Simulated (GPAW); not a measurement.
## Cost against accuracy in the optics of BaTiO3

Settings are changed, step by step, from a base run on BaTiO3.

Main program and level: GPAW 26.7.0; DFT, PBE, plane-wave PAW (GPAW data sets), scalar-relativistic, RPA, optical limit.

Report form: the programs' logs are mostly left out.

## 1. Starting point

It takes space group Pm-3m (No. 221, cubic). The conventional cell has a = 4.006 Å, b = 4.006 Å, c = 4.006 Å, α = 90.00°, β = 90.00°, γ = 90.00°. Nearest to Ba lie 12 O at 2.83 Å. Ti has 6 O at 2.00 Å nearest. Nearest to O lie 2 Ti at 2.00 Å and 4 Ba at 2.83 Å. Farther neighbours and most contacts between anions are not listed.

As a file:

```cif
data_structure
_symmetry_space_group_name_H-M 'Pm-3m'
_symmetry_Int_Tables_number 221
_cell_length_a 4.0060
_cell_length_b 4.0060
_cell_length_c 4.0060
_cell_angle_alpha 90.000
_cell_angle_beta 90.000
_cell_angle_gamma 90.000
_cell_volume 64.29
loop_
_atom_site_label
_atom_site_type_symbol
_atom_site_symmetry_multiplicity
_atom_site_Wyckoff_symbol
_atom_site_fract_x
_atom_site_fract_y
_atom_site_fract_z
_atom_site_occupancy
Ba1 Ba 1 b 0.50000 0.50000 0.50000 1
Ti1 Ti 1 a 0.00000 0.00000 0.00000 1
O1 O 3 d 0.00000 0.00000 0.50000 1
```

## 2. Bands for the response

The response needs many more empty bands than the density does.

This step: DFT, PBE, plane-wave PAW (GPAW data sets), scalar-relativistic, bands at fixed density (GPAW 26.7.0).

nscf.py

```python
from ase.dft.bandgap import bandgap
from gpaw import GPAW, FermiDirac

calc = GPAW('gs.gpw').fixed_density(kpts={'size': (8, 8, 8), 'gamma': True}, nbands=62, convergence={'bands': 56},
                                    occupations=FermiDirac(0.001), txt='nscf.txt')
print('gap (eV)', bandgap(calc, output=None)[0])
print('direct gap (eV)', bandgap(calc, direct=True, output=None)[0])
print('top band over the Fermi level (eV)', min(calc.get_eigenvalues(kpt=k)[55] for k in range(len(calc.get_ibz_k_points()))) - calc.get_fermi_level())
calc.write('full.gpw', mode='all')
```

Started as:

```sh
$ OMP_NUM_THREADS=1 python nscf.py
```

Run time: 79 s. Hardware: 1 thread of Arm Neoverse V2, shared host; peak memory 0.26 GiB.

This step gave:

| Quantity | Value |
| --- | --- |
| gap on the k-mesh | 1.778 eV |
| direct gap on the mesh | 1.908 eV |

## 3. Dielectric function, RPA

Local fields let the induced charge screen the field inside the cell, which as a rule lowers ε, most along directions where the density is uneven.

This step: DFT, PBE, plane-wave PAW (GPAW data sets), scalar-relativistic, RPA, optical limit (GPAW 26.7.0).

df.py

```python
from gpaw.response.df import DielectricFunction

df = DielectricFunction('full.gpw', frequencies={'type': 'nonlinear', 'domega0': 0.03, 'omega2': 8},
                        ecut=70,
                        eta=0.12,
                        nbands=56,
                        txt='df.txt')
for direction in ['x']:
    df.get_dielectric_function(xc='RPA', direction=direction, filename=f'df_{direction}.csv')
```

Started as:

```sh
$ OMP_NUM_THREADS=1 python df.py
```

The job ended after 16 s (1 thread; peak memory 0.46 GiB).

This step gave:

* electronic dielectric constant ε∞, mean over x, y and z (by symmetry where fewer were run): 6.073
* main peak of Im epsilon, first axis: 3.999 eV

The Im ε, E ∥ x has structure finer than the step of the table below, so its rows give means over 0.5 eV, whole bins alone (the curve runs from 0 to 14.0 eV). Peaks (eV: height): 3.34: 5.36, 3.98: 7.46, 7.21: 4.71, 8.39: 4.65.

Values under the direct gap are tails of Lorentzian lines. The Im ε, E ∥ x by photon energy; means over each step:

photon energy (eV), Im ε, E ∥ x and a bar:
```
      0.5       0.03 
      1.0       0.07 
      1.5       0.17 #
      2.0       0.66 ###
      2.5       1.82 ########
      3.0       3.43 ##############
      3.5       4.83 ####################
      4.0       7.08 ##############################
      4.5       5.59 ########################
      5.0       3.69 ################
      5.5       2.69 ###########
      6.0       3.02 #############
      6.5       3.27 ##############
      7.0       4.47 ###################
      7.5       4.01 #################
      8.0       3.50 ###############
      8.5       4.47 ###################
      9.0       4.49 ###################
      9.5       3.79 ################
     10.0       3.71 ################
     10.5       3.51 ###############
     11.0       2.59 ###########
     11.5       2.39 ##########
     12.0       1.79 ########
     12.5       1.25 #####
     13.0       0.88 ####
     13.5       0.71 ###
```

## 4. Scissors of 2 eV

A scissors shift moves all empty bands up rigidly, as a cheap stand-in for the quasiparticle correction.

df.py, as its differences from that of step 3:

```diff
@@ -6,2 +6,3 @@
                         nbands=56,
+                        eshift=2,
                         txt='df.txt')
```

Started as:

```sh
$ OMP_NUM_THREADS=1 python df.py
```

It took 16 s on 1 thread; peak memory 0.46 GiB.

Numbers from this step:

```
electronic dielectric constant ε∞, mean over x, y and z (by symmetry where fewer were run) : 4.783
main peak of Im epsilon, first axis                                                        : 6.004 eV
```

The Im ε has structure finer than the step of the table below, so its rows give means over 0.5 eV, whole bins alone (the curve runs from 0 to 14.0 eV). Peaks (eV: height): base run 3.34: 5.36, 3.98: 7.46, 7.21: 4.71, 8.39: 4.65; scissors of 2 eV 5.32: 5.36, 6.02: 7.48, 9.22: 4.71, 10.38: 4.68.

The runs together. Table of Im ε by photon energy; means over each step:

| photon energy (eV) | base run | scissors of 2 eV |
| --- | --- | --- |
| 0.5 | 0.0299 | 0.00807 |
| 1.0 | 0.0708 | 0.0169 |
| 1.5 | 0.167 | 0.0273 |
| 2.0 | 0.664 | 0.0410 |
| 2.5 | 1.82 | 0.0609 |
| 3.0 | 3.43 | 0.0953 |
| 3.5 | 4.83 | 0.187 |
| 4.0 | 7.08 | 0.683 |
| 4.5 | 5.59 | 1.84 |
| 5.0 | 3.69 | 3.45 |
| 5.5 | 2.69 | 4.86 |
| 6.0 | 3.02 | 7.11 |
| 6.5 | 3.27 | 5.63 |
| 7.0 | 4.47 | 3.72 |
| 7.5 | 4.01 | 2.72 |
| 8.0 | 3.50 | 3.02 |
| 8.5 | 4.47 | 3.28 |
| 9.0 | 4.49 | 4.47 |
| 9.5 | 3.79 | 4.02 |
| 10.0 | 3.71 | 3.51 |
| 10.5 | 3.51 | 4.48 |
| 11.0 | 2.59 | 4.50 |
| 11.5 | 2.39 | 3.80 |
| 12.0 | 1.79 | 3.72 |
| 12.5 | 1.25 | 3.52 |
| 13.0 | 0.884 | 2.60 |
| 13.5 | 0.715 | 2.40 |

ε∞ goes from 6.07 to 4.78 and the main peak goes from 4.00 to 6.00 eV, at about the same cost with the bands' step included (this step alone took 16 s, against 16 s).

## 5. Scissors of 3 eV

The gap is opened by hand; the transitions move up and the static response falls.

df.py, as its differences from that of step 4:

```diff
@@ -6,3 +6,3 @@
                         nbands=56,
-                        eshift=2,
+                        eshift=3,
                         txt='df.txt')
```

Started as:

```sh
$ OMP_NUM_THREADS=1 python df.py
```

Wall time 16 s (1 thread); peak memory 0.46 GiB.

This step gave:

```
electronic dielectric constant ε∞, mean over x, y and z (by symmetry where fewer were run) : 4.388
main peak of Im epsilon, first axis                                                        : 7.006 eV
```

The Im ε has structure finer than the step of the table below, so its rows give means over 0.5 eV, whole bins alone (the curve runs from 0 to 14.0 eV). Peaks (eV: height): base run 3.34: 5.36, 3.98: 7.46, 7.21: 4.71, 8.39: 4.65; scissors of 3 eV 6.33: 5.38, 6.99: 7.51, 10.17: 4.69, 11.40: 4.64.

The runs together. Table of Im ε by photon energy; means over each step:

| photon energy (eV) | base run | scissors of 3 eV |
| --- | --- | --- |
| 0.5 | 0.0299 | 0.00517 |
| 1.0 | 0.0708 | 0.0107 |
| 1.5 | 0.167 | 0.0168 |
| 2.0 | 0.664 | 0.0242 |
| 2.5 | 1.82 | 0.0335 |
| 3.0 | 3.43 | 0.0462 |
| 3.5 | 4.83 | 0.0655 |
| 4.0 | 7.08 | 0.0993 |
| 4.5 | 5.59 | 0.191 |
| 5.0 | 3.69 | 0.688 |
| 5.5 | 2.69 | 1.84 |
| 6.0 | 3.02 | 3.46 |
| 6.5 | 3.27 | 4.87 |
| 7.0 | 4.47 | 7.12 |
| 7.5 | 4.01 | 5.64 |
| 8.0 | 3.50 | 3.73 |
| 8.5 | 4.47 | 2.72 |
| 9.0 | 4.49 | 3.03 |
| 9.5 | 3.79 | 3.29 |
| 10.0 | 3.71 | 4.48 |
| 10.5 | 3.51 | 4.02 |
| 11.0 | 2.59 | 3.51 |
| 11.5 | 2.39 | 4.48 |
| 12.0 | 1.79 | 4.49 |
| 12.5 | 1.25 | 3.80 |
| 13.0 | 0.884 | 3.72 |
| 13.5 | 0.715 | 3.52 |

ε∞ goes from 6.07 to 4.39 and the main peak goes from 4.00 to 7.01 eV, at about the same cost with the bands' step included (this step alone took 16 s, against 16 s).

## 6. ALDA kernel

The adiabatic LDA kernel adds short-range exchange and correlation to the response; in crystals it binds no excitons.

This step: DFT, PBE, plane-wave PAW (GPAW data sets), scalar-relativistic, linear-response TDDFT with the ALDA kernel, optical limit (GPAW 26.7.0).

df.py

```python
from gpaw.response.df import DielectricFunction

df = DielectricFunction('full.gpw', frequencies={'type': 'nonlinear', 'domega0': 0.03, 'omega2': 8},
                        ecut=70,
                        eta=0.12,
                        nbands=56,
                        txt='df.txt')
for direction in ['x']:
    df.get_dielectric_function(xc='ALDA', direction=direction, filename=f'df_{direction}.csv')
```

Started as:

```sh
$ OMP_NUM_THREADS=1 python df.py
```

It took 20 s on 1 thread; peak memory 1.2 GiB.

Read-outs, printed or worked out from the files:

```
electronic dielectric constant ε∞, mean over x, y and z (by symmetry where fewer were run) : 6.175
main peak of Im epsilon, first axis                                                        : 3.996 eV
```

The Im ε has structure finer than the step of the table below, so its rows give means over 0.5 eV, whole bins alone (the curve runs from 0 to 14.0 eV). Peaks (eV: height): base run 3.34: 5.36, 3.98: 7.46, 7.21: 4.71, 8.39: 4.65; ALDA kernel 3.34: 5.48, 3.98: 7.67, 7.21: 4.78, 8.39: 4.80.

The runs together. Im ε against photon energy; means over each step:

| photon energy (eV) | base run | ALDA kernel |
| --- | --- | --- |
| 0.5 | 0.0299 | 0.0305 |
| 1.0 | 0.0708 | 0.0722 |
| 1.5 | 0.167 | 0.170 |
| 2.0 | 0.664 | 0.676 |
| 2.5 | 1.82 | 1.86 |
| 3.0 | 3.43 | 3.50 |
| 3.5 | 4.83 | 4.96 |
| 4.0 | 7.08 | 7.28 |
| 4.5 | 5.59 | 5.65 |
| 5.0 | 3.69 | 3.71 |
| 5.5 | 2.69 | 2.69 |
| 6.0 | 3.02 | 3.03 |
| 6.5 | 3.27 | 3.34 |
| 7.0 | 4.47 | 4.54 |
| 7.5 | 4.01 | 4.09 |
| 8.0 | 3.50 | 3.63 |
| 8.5 | 4.47 | 4.60 |
| 9.0 | 4.49 | 4.52 |
| 9.5 | 3.79 | 3.82 |
| 10.0 | 3.71 | 3.74 |
| 10.5 | 3.51 | 3.48 |
| 11.0 | 2.59 | 2.56 |
| 11.5 | 2.39 | 2.31 |
| 12.0 | 1.79 | 1.72 |
| 12.5 | 1.25 | 1.21 |
| 13.0 | 0.884 | 0.882 |
| 13.5 | 0.715 | 0.732 |

ε∞ goes from 6.07 to 6.17 and the main peak stays at 4.00 eV, at about the same cost with the bands' step included (this step alone took 20 s, against 16 s).

## 7. ALDA kernel with scissors of 0.5 eV

df.py, as its differences from that of step 6:

```diff
@@ -6,2 +6,3 @@
                         nbands=56,
+                        eshift=0.5,
                         txt='df.txt')
```

Started as:

```sh
$ OMP_NUM_THREADS=1 python df.py
```

The job ended after 20 s (1 thread; peak memory 1.2 GiB).

Read-outs, printed or worked out from the files:

* electronic dielectric constant ε∞, mean over x, y and z (by symmetry where fewer were run): 5.745
* main peak of Im epsilon, first axis: 4.500 eV

The Im ε has structure finer than the step of the table below, so its rows give means over 0.5 eV, whole bins alone (the curve runs from 0 to 14.0 eV). Peaks (eV: height): base run 3.34: 5.36, 3.98: 7.46, 7.21: 4.71, 8.39: 4.65; ALDA kernel with scissors of 0.5 eV 3.85: 5.46, 4.52: 7.66, 7.67: 4.77, 8.89: 4.79.

The runs together. Table of Im ε by photon energy; means over each step:

| photon energy (eV) | base run | ALDA kernel with scissors of 0.5 eV |
| --- | --- | --- |
| 0.5 | 0.0299 | 0.0202 |
| 1.0 | 0.0708 | 0.0448 |
| 1.5 | 0.167 | 0.0830 |
| 2.0 | 0.664 | 0.178 |
| 2.5 | 1.82 | 0.683 |
| 3.0 | 3.43 | 1.87 |
| 3.5 | 4.83 | 3.51 |
| 4.0 | 7.08 | 4.97 |
| 4.5 | 5.59 | 7.29 |
| 5.0 | 3.69 | 5.67 |
| 5.5 | 2.69 | 3.72 |
| 6.0 | 3.02 | 2.70 |
| 6.5 | 3.27 | 3.04 |
| 7.0 | 4.47 | 3.34 |
| 7.5 | 4.01 | 4.55 |
| 8.0 | 3.50 | 4.10 |
| 8.5 | 4.47 | 3.63 |
| 9.0 | 4.49 | 4.60 |
| 9.5 | 3.79 | 4.52 |
| 10.0 | 3.71 | 3.82 |
| 10.5 | 3.51 | 3.74 |
| 11.0 | 2.59 | 3.48 |
| 11.5 | 2.39 | 2.56 |
| 12.0 | 1.79 | 2.31 |
| 12.5 | 1.25 | 1.72 |
| 13.0 | 0.884 | 1.22 |
| 13.5 | 0.715 | 0.884 |

ε∞ goes from 6.07 to 5.75 and the main peak goes from 4.00 to 4.50 eV, at about the same cost with the bands' step included (this step alone took 20 s, against 16 s). Kernel and scissors change together here, so their effects are mixed.

## 8. ALDA kernel with scissors of 1 eV

df.py, as its differences from that of step 7:

```diff
@@ -6,3 +6,3 @@
                         nbands=56,
-                        eshift=0.5,
+                        eshift=1,
                         txt='df.txt')
```

Started as:

```sh
$ OMP_NUM_THREADS=1 python df.py
```

Wall time 21 s (1 thread); peak memory 1.2 GiB.

This step gave:

| Property | Result |
| --- | --- |
| electronic dielectric constant ε∞, mean over x, y and z (by symmetry where fewer were run) | 5.395 |
| main peak of Im epsilon, first axis | 4.997 eV |

The Im ε has structure finer than the step of the table below, so its rows give means over 0.5 eV, whole bins alone (the curve runs from 0 to 14.0 eV). Peaks (eV: height): base run 3.34: 5.36, 3.98: 7.46, 7.21: 4.71, 8.39: 4.65; ALDA kernel with scissors of 1 eV 4.33: 5.52, 4.98: 7.69, 8.21: 4.79, 9.35: 4.82.

The runs together. Table of Im ε by photon energy; means over each step:

| photon energy (eV) | base run | ALDA kernel with scissors of 1 eV |
| --- | --- | --- |
| 0.5 | 0.0299 | 0.0143 |
| 1.0 | 0.0708 | 0.0309 |
| 1.5 | 0.167 | 0.0531 |
| 2.0 | 0.664 | 0.0895 |
| 2.5 | 1.82 | 0.184 |
| 3.0 | 3.43 | 0.689 |
| 3.5 | 4.83 | 1.87 |
| 4.0 | 7.08 | 3.51 |
| 4.5 | 5.59 | 4.98 |
| 5.0 | 3.69 | 7.29 |
| 5.5 | 2.69 | 5.67 |
| 6.0 | 3.02 | 3.72 |
| 6.5 | 3.27 | 2.70 |
| 7.0 | 4.47 | 3.04 |
| 7.5 | 4.01 | 3.34 |
| 8.0 | 3.50 | 4.55 |
| 8.5 | 4.47 | 4.10 |
| 9.0 | 4.49 | 3.63 |
| 9.5 | 3.79 | 4.60 |
| 10.0 | 3.71 | 4.52 |
| 10.5 | 3.51 | 3.82 |
| 11.0 | 2.59 | 3.74 |
| 11.5 | 2.39 | 3.48 |
| 12.0 | 1.79 | 2.57 |
| 12.5 | 1.25 | 2.31 |
| 13.0 | 0.884 | 1.72 |
| 13.5 | 0.715 | 1.22 |

ε∞ goes from 6.07 to 5.39 and the main peak goes from 4.00 to 5.00 eV, at about the same cost with the bands' step included (this step alone took 21 s, against 16 s). Kernel and scissors change together here, so their effects are mixed.

## 9. Runs side by side

Times include the step that made the bands; memory is that of the last step alone.

Times are for 1 thread of Arm Neoverse V2, shared host. The runs compared:

| no. | run | electronic dielectric constant ε∞, mean over x, y and z (by symmetry where fewer were run) | main peak of Im epsilon, first axis (eV) | time | memory (GiB) |
| --- | --- | --- | --- | --- | --- |
| 1 | dielectric function, RPA | 6.073 | 3.999 | 95 s | 0.46 |
| 2 | scissors of 2 eV | 4.783 | 6.004 | 95 s | 0.46 |
| 3 | scissors of 3 eV | 4.388 | 7.006 | 95 s | 0.46 |
| 4 | ALDA kernel | 6.175 | 3.996 | 99 s | 1.2 |
| 5 | ALDA kernel with scissors of 0.5 eV | 5.745 | 4.500 | 99 s | 1.2 |
| 6 | ALDA kernel with scissors of 1 eV | 5.395 | 4.997 | 100 s | 1.2 |

## 10. Summary of results

```
electronic dielectric constant ε∞, mean over x, y and z (by symmetry where fewer were run) (RPA) : 6.07
main peak of Im epsilon, first axis                                                              : 4.00 eV
```

ε∞ moves most in “scissors of 3 eV” (-28 %), “scissors of 2 eV” (-21 %) and “ALDA kernel with scissors of 1 eV” (-11 %). On the mesh the gap is 1.78 eV and the least direct gap 1.91 eV, so on this mesh the band edges lie at different points. Across the runs of step 9 the electronic dielectric constant ε∞, mean over x, y and z (by symmetry where fewer were run) runs from 4.39 (scissors of 3 eV) to 6.17 (ALDA kernel). In the base spectrum excitons and phonon-assisted transitions are missing; PBE gaps are as a rule too small, which pulls the onset down and ε∞ up. Spin-orbit coupling is left out although heavy atoms are present. The sum runs over mesh points, so small or evenly spaced maxima can still be ripples of the mesh. In this version of GPAW the matrix elements of the optical limit are incomplete, which can lower ε − 1 by up to a tenth where first-row anions or d states rule, and shift it by more in d metals.

[Machine, clock and banner lines and Python warnings are left out of the logs.]

[Logs are printed without paths, hosts, clocks, repeated set-up lines and the standing remarks that a program may print on its own settings, such as how far it seeks lower states.]

[Hosts, paths, dates, database ids (printed as entryN), source tags and the programs' standing remarks are cut or masked in the printed files.]
